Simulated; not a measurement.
## The vacancy V_Ga in GaP (F-43m) at charge −2

One charge state (−2) of a vacancy in GaP (F-43m), run in a cell of 54 host atoms with 1 Ga taken out.

Method: plane-wave PAW DFT, r2SCAN and HSE06; relaxation and single points of a defect supercell at fixed charge in a uniform background.

## Step 1: Set-up

The cell holds 53 atoms: 26 Ga and 27 P. Cell: a = 11.565 Å, b = 11.565 Å, c = 11.565 Å, α = 60.0°, β = 60.0°, γ = 60.0°. It derives from GaP (space group F-43m). Nearest the centre at fractional (0.667, 0.333, 0.667): P28 at 2.36 Å, P24 at 2.36 Å, P40 at 2.36 Å, P22 at 2.36 Å, Ga41 at 3.85 Å, Ga37 at 3.85 Å, Ga43 at 3.85 Å, Ga5 at 3.85 Å. The cell carries charge −2.

Coordinates:

```xyz
53
Lattice="0.0000 8.1774 8.1774 8.1774 0.0000 8.1774 8.1774 8.1774 0.0000" Properties=species:S:1:pos:R:3 pbc="T T T"
Ga    0.0000    0.0000    0.0000
P     4.0887    4.0887    4.0887
Ga    2.7258    2.7258    0.0000
P     6.8145    6.8145    4.0887
Ga    5.4517    5.4517    0.0000
P     9.5404    9.5404    4.0887
Ga    2.7258    0.0000    2.7258
P     6.8145    4.0887    6.8145
Ga    5.4516    2.7258    2.7258
P     9.5403    6.8145    6.8145
Ga    8.1774    5.4517    2.7258
P    12.2662    9.5404    6.8145
Ga    5.4517    0.0000    5.4517
P     9.5404    4.0887    9.5404
Ga    8.1774    2.7258    5.4517
P    12.2662    6.8145    9.5404
Ga   10.9033    5.4517    5.4517
P    14.9920    9.5404    9.5404
Ga    0.0000    2.7258    2.7258
P     4.0887    6.8145    6.8145
Ga    2.7258    5.4516    2.7258
P     6.8145    9.5403    6.8145
Ga    5.4517    8.1774    2.7258
P     9.5404   12.2662    6.8145
Ga    2.7258    2.7258    5.4516
P     6.8145    6.8145    9.5403
Ga    5.4516    5.4516    5.4516
P     9.5403    9.5403    9.5403
Ga    8.1774    8.1774    5.4516
P    12.2662   12.2662    9.5403
Ga    5.4517    2.7258    8.1774
P     9.5404    6.8145   12.2662
Ga    8.1774    5.4516    8.1774
P    12.2662    9.5403   12.2662
Ga   10.9033    8.1774    8.1774
P    14.9920   12.2662   12.2662
Ga    0.0000    5.4517    5.4517
P     4.0887    9.5404    9.5404
Ga    2.7258    8.1774    5.4517
P     6.8145   12.2662    9.5404
Ga    5.4517   10.9033    5.4517
P     9.5404   14.9920    9.5404
Ga    2.7258    5.4517    8.1774
P     6.8145    9.5404   12.2662
Ga    5.4516    8.1774    8.1774
P     9.5403   12.2662   12.2662
P    12.2662   14.9920   12.2662
Ga    5.4517    5.4517   10.9033
P     9.5404    9.5404   14.9920
Ga    8.1774    8.1774   10.9033
P    12.2662   12.2662   14.9920
Ga   10.9033   10.9033   10.9033
P    14.9920   14.9920   14.9920
```

The host's dielectric constants go in as inputs: 10.68 for the electrons alone, 12.72 with the ions, computed on the host (DFPT, PBEsol).

The cell's shortest repeat is 11.6 Å.

Spin is on, and the cell's moment is fixed at 1 μB.

## Step 2: Relaxing the atoms, r2SCAN

Random displacements of about 0.05 Å break the site symmetry at the start, so that the relaxation can reach a distorted minimum if there is one. Forces are taken on a 2×2×2 shifted mesh. The cell holds 2 electrons more than the neutral one, with a uniform background that keeps it neutral on the whole. The electron count is odd, so at least one spin is unpaired; this run locks the moment at 1 μB.

qm2_M1.relax/input.yaml reads:

```yaml
crystal:
  lattice:
    - [0.0, 2.7258125, 2.7258125]
    - [2.7258125, 0.0, 2.7258125]
    - [2.7258125, 2.7258125, 0.0]
  atoms:
    - { symbol: Ga, position: [0.0, 0.0, 0.0] }
    - { symbol: P, position: [0.75, 0.75, 0.75] }
  supercell: [3, 3, 3]
  defects: [{ vacancy: 46 }]
total_charge: -2
basis:
  ecutwfc: 500
  xc_grid: 2
hamiltonian:
  xc: r2scan
  pseudopotentials: { kind: paw, paw: { folder: soft_1 } }
kpoints:
  mp_grid: { grid: [2, 2, 2], shift: [0.5, 0.5, 0.5] }
magnetization:
  spin_polarized: true
  initial_magnetization: 1
  spin_locking: { lock_magnetization: hard }
scf:
  occupations: { method: fixed }
  max_iter: 60
output:
  forces: true
  charged_corrections:
    epsilon: 10.68
    static_epsilon: 12.72
    defect_position: [0.666667, 0.333333, 0.666667]
relax:
  f_tol: 0.02
  max_steps: 60
  random_displacement: { amplitude: 0.05, seed: 2685 }
checkpoint:
  write: "../qm2_M1.relax.run"
  compress: false
  write_wavefunctions: true
  write_every: 100000
```

On the command line:

```
> dft run input.yaml --threads 32 --pin off --max-ram 84787MiB --backend cuda --events-out ev --progress --plain --runs-dir out --max-vram 78GiB
```

Numbers of over 12 decimals in the logs are rounded to 6 here.

Log:

```text
[... repeated set-up lines and file paths are left out, and long positions are rounded to six places ...]
Warning: This run holds its total moment fixed (magnetization.spin_locking.lock_magnetization: hard) and mixes its density by anderson or broyden (scf.mixing.algorithm, typed or taken by auto). [...]
Engine: dft, aarch64-unknown-linux-gnu
Pseudopotentials: kind: paw
Pseudopotential: Ga, paw, valence charge 13, recommended cutoff 500 eV (meta_gga), soft_1/Ga.paw
Pseudopotential: P, paw, valence charge 5, recommended cutoff 500 eV (meta_gga), soft_1/P.paw
Functional definition: r2SCAN
  parameter k0 = 0.174
  parameter k1 = 0.065
  parameter a1 = 4.9479
  exchange = r2scan_x(k0 = k0, k1 = k1, a1 = a1)
  correlation = r2scan_c
[...]
Crystal: 53 atoms, lattice volume = 1093.658 Å³
Basis set: ecut = 500 eV, 27725 PW (Γ), exchange–correlation on 180×180×180 points (8 copies of the dense FFT grid, shifted against one another)
Bands: 291, of which v1, the nominal top of the filled ones, is band 238 counted from 1 (237 counted from 0)
Symmetry: 1 space group operations
k-points: 4 of 8 (time reversal used)
Non-local potential: Ga, projectors of the file, l = 0: 2, l = 1: 2, l = 2: 3, l = 3: 1
Non-local potential: P, projectors of the file, l = 0: 2, l = 1: 2, l = 2: 1
PAW form: soft (Blöchl's): semilocal exchange-correlation on the pseudo side does not see the compensation charge
PAW frozen core: Ga, regenerated for the run's functional (the file was generated under x = pbe(κ = 0.804, μ = 0.219515), c = pbe(β = 0.066725))
PAW frozen core: P, regenerated for the run's functional (the file was generated under x = pbe(κ = 0.804, μ = 0.219515), c = pbe(β = 0.066725))
PAW one-centre angular grid: Ga, 590 points (default); XC on 160 Gauss nodes
PAW one-centre angular grid: P, 302 points (default); XC on 160 Gauss nodes
Initial density: superposition of atomic densities (chi_scale 0.1, normalization cell)
Starting moments: Σ|m| = 1 μB on 53 of 53 sites
Initial wavefunctions: pseudopotential atomic-orbital guess
[...]
Functional: x = r2scan, c = r2scan; τ floored in thin density (d = 2e-4 eV/Å³)
SCF iter   1: F=—  HF=-119054.769191 eV  |Δ(HF+E_count)|=         —  Δρ=2.29e-2 (↑2.29e-2 ↓2.24e-2)  dr2=2.75e1  dr2_τ=1.44e-1  dr2_m=4.34e-2  M=1.000 μB ∫|m|=1.020 μB  Hψ=7682
preconditioner: auto → Resta (q_TF=auto, 2.374 Å⁻¹)  ε∞=4.2  [insulator: Δε(μ)=0.024 eV  Ē_g=13.706 eV  n_scr=258 (ndim 8)  ℏωp=24.5 eV  f_vac=0.000  ε∞_Penn≈4.2]
spin=Collinear: Resta preconditioning applied to the charge; magnetization (m = ρ↑ − ρ↓) channel mixes plain (no charge-response kernel on spin).
SCF iter   2: F=—  HF=-119052.873803 eV  |Δ(HF+E_count)|=    1.90e0  Δρ=1.72e-2 (↑1.72e-2 ↓1.71e-2)  dr2=1.28e1  dr2_τ=1.59e-2  dr2_m=2.78e-3  M=1.000 μB ∫|m|=1.183 μB  Hψ=4225  κ⁻¹=1.0e0(r=1)
[...]
SCF iter  13: F=—  HF=-119053.472820 eV  |Δ(HF+E_count)|=   3.33e-3  Δρ=4.99e-4 (↑4.69e-4 ↓4.99e-4)  dr2=1.48e-2  dr2_τ=4.74e-5  dr2_m=7.93e-4  M=1.000 μB ∫|m|=1.163 μB  Hψ=4012
Mixer restart at iter 13: flushing history
SCF iter  14: F=—  HF=-119053.473750 eV  |Δ(HF+E_count)|=   9.29e-4  Δρ=4.68e-4 (↑2.98e-4 ↓4.68e-4)  dr2=1.14e-2  dr2_τ=2.50e-5  dr2_m=4.16e-4  M=1.000 μB ∫|m|=1.160 μB  Hψ=2938  κ⁻¹=1.0e0(r=1)
[...]
SCF iter  19: F=—  HF=-119053.478971 eV  |Δ(HF+E_count)|=   1.18e-4  Δρ=9.49e-4 (↑1.80e-4 ↓9.49e-4)  dr2=3.48e-2  dr2_τ=1.02e-4  dr2_m=2.39e-3  M=1.000 μB ∫|m|=1.163 μB  Hψ=2299
Mixer restart at iter 19: flushing history
SCF iter  20: F=—  HF=-119053.487864 eV  |Δ(HF+E_count)|=   8.89e-3  Δρ=1.16e-3 (↑2.88e-4 ↓1.16e-3)  dr2=7.78e-2  dr2_τ=7.36e-5  dr2_m=2.17e-3  M=1.000 μB ∫|m|=1.161 μB  Hψ=3479
[...]
SCF iter  36: F=-119053.476670 eV  HF=-119053.476670 eV  |Δ(HF+E_count)|=   1.21e-8  Δρ=3.26e-6 (↑1.11e-6 ↓3.26e-6)  dr2=4.39e-7  dr2_τ=1.16e-9  dr2_m=2.85e-8  M=1.000 μB ∫|m|=1.160 μB  Hψ=4436
at 3 of the mixer's solves, the last at iteration 20, it left a direction of its history that read negative out of its fit and stepped the other way along it
SCF 1 converged in 36 iterations: F = -119053.476670 eV  dr2 = 4.39e-7
[...]
relax step   1: F+E_penalty+E_count = -119053.47667018 eV  Δ(F+E_penalty+E_count) = +0.000e0 eV  max|allowed force component| = 1.219e0 eV/Å  Δτ_max = 0.0000 Å  (36 SCF iters, dr2 threshold 1.00e-5 eV, accepted)
[... the SCF cycles and remarks between the steps are left out from here to the last step ...]
relax step   2: F+E_penalty+E_count = -119054.64531507 eV  Δ(F+E_penalty+E_count) = -1.169e0 eV  max|allowed force component| = 4.501e-1 eV/Å  Δτ_max = 0.1944 Å  (10 SCF iters, dr2 threshold 9.29e-5 eV, accepted)
relax step   3: F+E_penalty+E_count = -119054.73353392 eV  Δ(F+E_penalty+E_count) = -8.822e-2 eV  max|allowed force component| = 7.172e-2 eV/Å  Δτ_max = 0.0281 Å  (11 SCF iters, dr2 threshold 1.27e-5 eV, accepted)
[...]
SCF 4 converged in 12 iterations: F = -119054.740148 eV  dr2 = 1.53e-8
relax step   4: F+E_penalty+E_count = -119054.74014788 eV  Δ(F+E_penalty+E_count) = -6.614e-3 eV  max|allowed force component| = 1.907e-2 eV/Å  Δτ_max = 0.0133 Å  (12 SCF iters, accepted)
[...]
SCF iter   2: F=-119054.740148 eV  HF=-119054.740148 eV  |Δ(HF+E_count)|=   6.90e-9  Δρ=4.82e-7 (↑4.47e-7 ↓4.82e-7)  dr2=1.04e-8  dr2_τ=2.39e-11  dr2_m=5.70e-11  M=1.000 μB ∫|m|=1.139 μB  Hψ=4917
SCF 5 converged in 2 iterations: F = -119054.740148 eV  dr2 = 1.04e-8
[...]
NSCF: frozen V_eff on 4 k-points
the band table was solved once a step of the walk had ended and its energy, with any forces and stress, was formed, with the checks that follow a solve (8407 applications of the Hamiltonian). They found nothing against the state; [...]
SCF converged after 2 iterations
Stability not checked: this state was not tested for a lower state beside it, because the mixer in use, unlike msr1, does not test its closes by its own steps (another_mixer; see scf.mixing.algorithm and scf.lower_state_search)
Magnetization: 1.0000 μB (238.0000 up, 237.0000 down)
Absolute magnetization: 1.1416 μB (∫|ρ↑−ρ↓|, with the PAW one-centre terms)
Spin contamination: 0.0056 ħ² per cell (⟨S²⟩ above its minimum at these occupations)
Per-site moments (μB) at R_I (Å): [(-3.8676337570294567e-5, 0.973632), (0.028653, 0.973926), (3.338832914119025e-5, 0.973456), [... 6 left out ...]
Free energy (F): -119054.740148 eV
Harris-Foulkes:  -119054.740148 eV  (|F-HF|=5.38e-9)
Internal energy: -119054.740148 eV  (E = F + TS)
E sigma→0 (E₀):  -119054.740148 eV
Fermi energy:    7.079765 (↑ 6.816473, ↓ 7.079765) eV
--- Per-component energies (eV) ---
  E_band       = -1859.715730
  E_kinetic    = 4760.974370
  E_local      = -44616.753594  (includes V_loc(G=0)·N_el)
  E_nonlocal   = -1501.406590
  E_hartree    = 26911.204845
  E_xc         = -3349.330363
  E_vxc        = -3284.677260  (∫ρ·V_xc dr)
  E_paw        = -67463.900448  (= ΣΔE_a)
  E_vpaw       = -11197.932215  (= ΣTr[D̂ρ^β])
  E_aug_tail   = 0.000820  (compensation charges beyond the density's cutoff)
  E_vtau       = 157.669071  (kinetic-family band-sum trace: ∫τ·v_τ [+ j·A + Jᵃ·Aᵃ] dr)
  E_ewald      = -33776.096749
  E_core_change = -19.432439  (= ΣΔE_core)
  E_smearing   = -0.000000  (= −TS)
  E_closure    = 0.000000  (closes the sum)
  E_deformation_potential = -26.369657  (in the stress; not in F)
  Σ components = -119054.740148   (vs F -119054.740148, Δ=0.00e0)
--- Forces (eV/Å), atoms counted from 1 ---
  atom   1  Ga    -0.00508169     0.00720994     0.00623415
  atom   2  P      0.00135337    -0.00293744     0.00188808
  [... 2 atoms left out ...]
  atom   5  Ga     0.01329053    -0.00424168    -0.00398985
  [... 1 atom left out ...]
  [... 47 more lines of this table ...]
  max |Σ_I F_I| component: 6.02e-4 eV/Å
--- Charged-cell corrections in eV (Makov–Payne, q = -2.000 e, ε = 12.720) ---
  F (periodic)     = -119054.740148  (uncorrected; the corrections below are reported, never added to it)
  E_corr1          = +0.634708  (monopole, q²α_M/2εL)
  F Makov-Payne    = -119054.105440  (F + E_corr1; no measured alignment; for a localised charge, not one spread in a band: unchecked)
  no potential alignment in this run, which stands beside a crystal: run the host's input off dft write-host-input, and read the two finished runs by dft place-levels (neither reads a slab, a wire or a sheet, whose cell leaves a vacuum)
--- Band table (eV; the first three rows and the last of 8) ---
  k-point 0 ↑: bands = ["-8.5723", "-8.5712", "-8.5699", "-8.5559", "-8.5513", "-8.5342", "-8.5317", "-8.5311", "-8.5298", "-8.5207", [... rest cut ...]
  k-point 1 ↑: bands = ["-8.5749", "-8.5716", "-8.5689", "-8.5565", "-8.5501", "-8.5355", "-8.5332", "-8.5297", "-8.5283", "-8.5204", [... rest cut ...]
--- Relaxed structure (4 steps of the walk, 4 accepted, 0 SCFs on fresh bases) ---
  F+E_penalty+E_count = -119054.74014788 eV   max|allowed force component| = 1.907e-2 eV/Å
  atoms:
    - { symbol: Ga, position: [-0.000942, 0.000719, -0.001388] }
    - { symbol: P, position: [0.249511, 0.249598, 0.249250] }
    [... 2 atoms left out ...]
    - { symbol: Ga, position: [-0.002618, 0.008667, 0.662609] }
    [... 1 atom left out ...]
  [... 47 more lines of this table ...]
```

Elapsed: 21 s, on 1 × NVIDIA GB200 with 32 threads of Arm Neoverse V2, shared host; peak memory 5 GiB.

Relaxation path:

| step | energy less that of the first step (eV) | largest force component (eV/Å) |
| --- | --- | --- |
| 1 | 0.0000 | 1.2192 |
| 2 | -1.1686 | 0.4501 |
| 3 | -1.2569 | 0.0717 |
| 4 | -1.2635 | 0.0191 |

The atoms that moved most (Å, from the sites as typed, ahead of the random displacement, the mean shift of all atoms taken out):

| atom | dx | dy | dz | length |
| --- | --- | --- | --- | --- |
| P22 | 0.129 | 0.123 | 0.123 | 0.217 |
| P40 | 0.102 | -0.091 | -0.091 | 0.164 |
| P24 | -0.067 | -0.078 | 0.084 | 0.133 |
| P28 | -0.065 | 0.086 | -0.076 | 0.132 |
| Ga45 | 0.060 | 0.064 | -0.084 | 0.121 |
| Ga41 | 0.061 | -0.080 | 0.063 | 0.119 |
| Ga29 | -0.086 | 0.060 | 0.054 | 0.118 |
| Ga11 | -0.066 | -0.047 | -0.041 | 0.091 |

The largest force component ends at 0.0191 eV/Å, within the tolerance of 0.02 eV/Å. The energy fell by 1.26 eV, counted from the randomly displaced start.

The atoms nearest to the centre after the run:

| atom | distance (Å) |
| --- | --- |
| P22 | 2.149 |
| P40 | 2.197 |
| P28 | 2.223 |
| P24 | 2.228 |
| Ga45 | 3.772 |
| Ga41 | 3.775 |
| Ga29 | 3.779 |
| Ga50 | 3.780 |
| Ga9 | 3.785 |
| Ga35 | 3.788 |
| Ga5 | 3.790 |
| Ga11 | 3.790 |
| Ga37 | 3.791 |
| Ga25 | 3.795 |
| Ga52 | 3.797 |
| Ga43 | 3.799 |

## Step 3: Levels and charges at this geometry

This run also reports how far each state near the gap is spread, and the spin density at the nuclei.

qm2_M1.semi/input.yaml reads:

```yaml
crystal:
  checkpoint: "../qm2_M1.relax.run"
  host: checkpoint
total_charge: -2
basis:
  ecutwfc: 500
  xc_grid: 2
hamiltonian:
  xc: r2scan
  pseudopotentials: { kind: paw, paw: { folder: soft_1 } }
kpoints:
  mp_grid: { grid: [2, 2, 2], shift: [0.5, 0.5, 0.5] }
magnetization:
  spin_polarized: true
  initial_magnetization: 1
  spin_locking: { lock_magnetization: hard }
scf:
  occupations: { method: fermi_dirac, width: 0.01 }
  max_iter: 60
output:
  forces: true
  charged_corrections:
    epsilon: 10.68
    static_epsilon: 12.72
    defect_position: [0.666667, 0.333333, 0.666667]
  eigenvalues: true
  eigenstates: { localisation: true }
  efg: {}
checkpoint:
  read: "../qm2_M1.relax.run"
  write: "../qm2_M1.semi.run"
  compress: false
  write_wavefunctions: false
  write_every: 100000
```

Log:

```text
[...]
crystal.checkpoint: the structure is that of <dir>, a `relax` run, at its step 4: its result, under r2scan at a charge of -2 e; 53 atoms read, 0 with a starting moment; crystal.structure_sha256 for this input is
[...]
Crystal: 53 atoms, lattice volume = 1093.658 Å³
Basis set: ecut = 500 eV, 27725 PW (Γ), exchange–correlation on 180×180×180 points (8 copies of the dense FFT grid, shifted against one another)
Bands: 291, of which v1, the nominal top of the filled ones, is band 238 counted from 1 (237 counted from 0)
Symmetry: 1 space group operations
[...]
k-points: 4 of 8 (time reversal used)
[...]
Stability of the state it starts from, as read at its close in the collinear treatment: not read, because the mixer in use, unlike msr1, does not test its closes by its own steps (another_mixer); its run was given moments
Starting moments: Σ|m| = 1 μB on 53 of 53 sites; this step starts from the density that it was given
[...]
iter 1 solved again at ethr=8.14e-7 eV; its pass at ethr=3.10e-3 eV (dr2=3.87e-3 eV) is discarded
SCF iter   1: F=—  HF=-119054.767954 eV  |Δ(HF+E_count)|=         —  Δρ=3.51e-4 (↑4.66e-7 ↓3.51e-4)  dr2=3.87e-3  dr2_τ=8.74e-6  dr2_m=3.09e-4  M=1.000 μB ∫|m|=1.138 μB  Hψ=6472
[...]
spin=Collinear: Kerker preconditioning applied to the charge; magnetization (m = ρ↑ − ρ↓) channel mixes plain (no charge-response kernel on spin).
SCF iter   2: F=—  HF=-119054.770046 eV  |Δ(HF+E_count)|=   2.09e-3  Δρ=2.88e-4 (↑1.22e-4 ↓2.88e-4)  dr2=6.30e-3  dr2_τ=2.81e-6  dr2_m=7.33e-5  M=1.000 μB ∫|m|=1.139 μB  Hψ=3143  κ⁻¹=1.0e0(r=1)
[...]
SCF iter   7: F=—  HF=-119054.769543 eV  |Δ(HF+E_count)|=   1.45e-3  Δρ=4.19e-5 (↑1.36e-5 ↓4.19e-5)  dr2=7.53e-5  dr2_τ=2.26e-7  dr2_m=4.79e-6  M=1.000 μB ∫|m|=1.139 μB  Hψ=3039  κ⁻¹=7.0e-4(r=6)
[...]
SCF iter  12: F=—  HF=-119054.769545 eV  |Δ(HF+E_count)|=   9.41e-8  Δρ=1.23e-6 (↑1.23e-6 ↓1.17e-6)  dr2=6.43e-8  dr2_τ=5.25e-10  dr2_m=1.56e-9  M=1.000 μB ∫|m|=1.139 μB  Hψ=12613  κ⁻¹=1.2e-4(r=8)
[...]
SCF iter  14: F=-119054.769545 eV  HF=-119054.769545 eV  |Δ(HF+E_count)|=   1.57e-8  Δρ=3.62e-7 (↑3.47e-7 ↓3.62e-7)  dr2=4.11e-9  dr2_τ=1.60e-11  dr2_m=1.33e-10  M=1.000 μB ∫|m|=1.139 μB  Hψ=4943
SCF 1 converged in 14 iterations: F = -119054.769545 eV  dr2 = 4.11e-9
[...]
this state was not tested for a lower state beside it, because the mixer in use, unlike msr1, does not test its closes by its own steps (another_mixer; see scf.mixing.algorithm and scf.lower_state_search)
SCF converged after 14 iterations
Magnetization: 1.0000 μB (238.0000 up, 237.0000 down)
Absolute magnetization: 1.1408 μB (∫|ρ↑−ρ↓|, with the PAW one-centre terms)
[...]
Per-site moments (μB) at R_I (Å): [(-7.284876051787753e-5, 0.973632), (0.029883, 0.973926), (-1.3318978199123426e-5, 0.973456), [... 6 left out ...]
Free energy (F): -119054.769545 eV
[...]
Internal energy: -119054.765787 eV  (E = F + TS)
E sigma→0 (E₀):  -119054.767666 eV
Entropy (-TS):   -0.003758 eV (-0.071 meV/atom)
Fermi energy:    6.976327 (↑ 7.735748, ↓ 6.976327) eV
[...]
--- Forces (eV/Å), atoms counted from 1 ---
  atom   1  Ga    -0.00532802     0.01127942     0.00778344
  atom   2  P      0.00763289    -0.00070128    -0.00355775
  [... 4 atoms left out ...]
  [... 47 more lines of this table ...]
  max |Σ_I F_I| component: 6.25e-4 eV/Å
--- PAW observables at the nuclei: V_zz in 10²¹ V/m², potentials from the cell's mean, atoms counted from 1 ---
  [...]
--- Charged-cell corrections in eV (Makov–Payne, q = -2.000 e, ε = 10.680 of the electrons, 12.720 with the ions) ---
[...]
E_corr1          = +0.755944  (monopole, q²α_M/2εL)
  F Makov-Payne    = n/a  (the rows are of the electrons' constant alone; dft place-levels tells what screens the charge)
[...]
--- Band table (eV; the first three rows and the last of 8) ---
[...]
```

The job ended after 9.2 s (1 × NVIDIA GB200 with 32 threads; peak memory 3.3 GiB).

States next to the filling edge at the first k-point, on the run's own zero (eigenstates.tsv). The participation number counts the atoms that a state is spread over, of 53; bands count from 0.

| spin | band | energy (eV) | occupation | participation | largest share on | share |
| --- | --- | --- | --- | --- | --- | --- |
| down | 230 | 5.732 | 1.00 | 38.1 | P40 | 0.04 |
| down | 231 | 5.921 | 1.00 | 34.5 | P22 | 0.07 |
| down | 232 | 5.927 | 1.00 | 34.0 | P22 | 0.07 |
| down | 233 | 6.323 | 1.00 | 34.5 | P40 | 0.06 |
| down | 234 | 6.330 | 1.00 | 34.7 | P28 | 0.05 |
| down | 235 | 6.560 | 1.00 | 5.7 | P22 | 0.39 |
| down | 236 | 7.081 | 0.00 | 7.8 | P40 | 0.31 |
| down | 237 | 7.126 | 0.00 | 7.2 | P28 | 0.26 |
| down | 238 | 8.711 | 0.00 | 47.3 | Ga21 | 0.03 |
| down | 239 | 8.786 | 0.00 | 51.4 | Ga31 | 0.03 |
| down | 240 | 8.787 | 0.00 | 51.5 | Ga1 | 0.03 |
| up | 232 | 5.895 | 1.00 | 33.9 | P22 | 0.07 |
| up | 233 | 6.231 | 1.00 | 26.8 | P28 | 0.10 |
| up | 234 | 6.241 | 1.00 | 28.4 | P40 | 0.11 |
| up | 235 | 6.490 | 1.00 | 5.2 | P22 | 0.41 |
| up | 236 | 6.773 | 1.00 | 12.6 | P28 | 0.20 |
| up | 237 | 6.795 | 1.00 | 11.5 | P40 | 0.24 |
| up | 238 | 8.703 | 0.00 | 47.4 | Ga21 | 0.03 |
| up | 239 | 8.775 | 0.00 | 51.7 | Ga15 | 0.02 |
| up | 240 | 8.776 | 0.00 | 51.7 | Ga1 | 0.02 |
| up | 241 | 8.866 | 0.00 | 49.5 | Ga13 | 0.03 |
| up | 242 | 9.083 | 0.00 | 41.4 | Ga33 | 0.03 |

The largest moments in the atoms' spheres: P28 0.14, P24 0.13, P40 0.10, P32 0.04, P16 0.03, P2 0.03 μB.

(Continued in part 2 of 2.)

[Logs are printed without paths, hosts, clocks, repeated set-up lines and the standing remarks that a program may print on its own settings, such as how far it seeks lower states.]

[Hosts, paths, dates, database ids (printed as entryN), source tags and the programs' standing remarks are cut or masked in the printed files.]

[A defect's name tells the site on which it was built; relaxed atoms can leave that site.]

[For some hosts the program warned that the k-mesh of the response run may be too coarse for force constants and the static dielectric constant; such warnings are not shown here.]
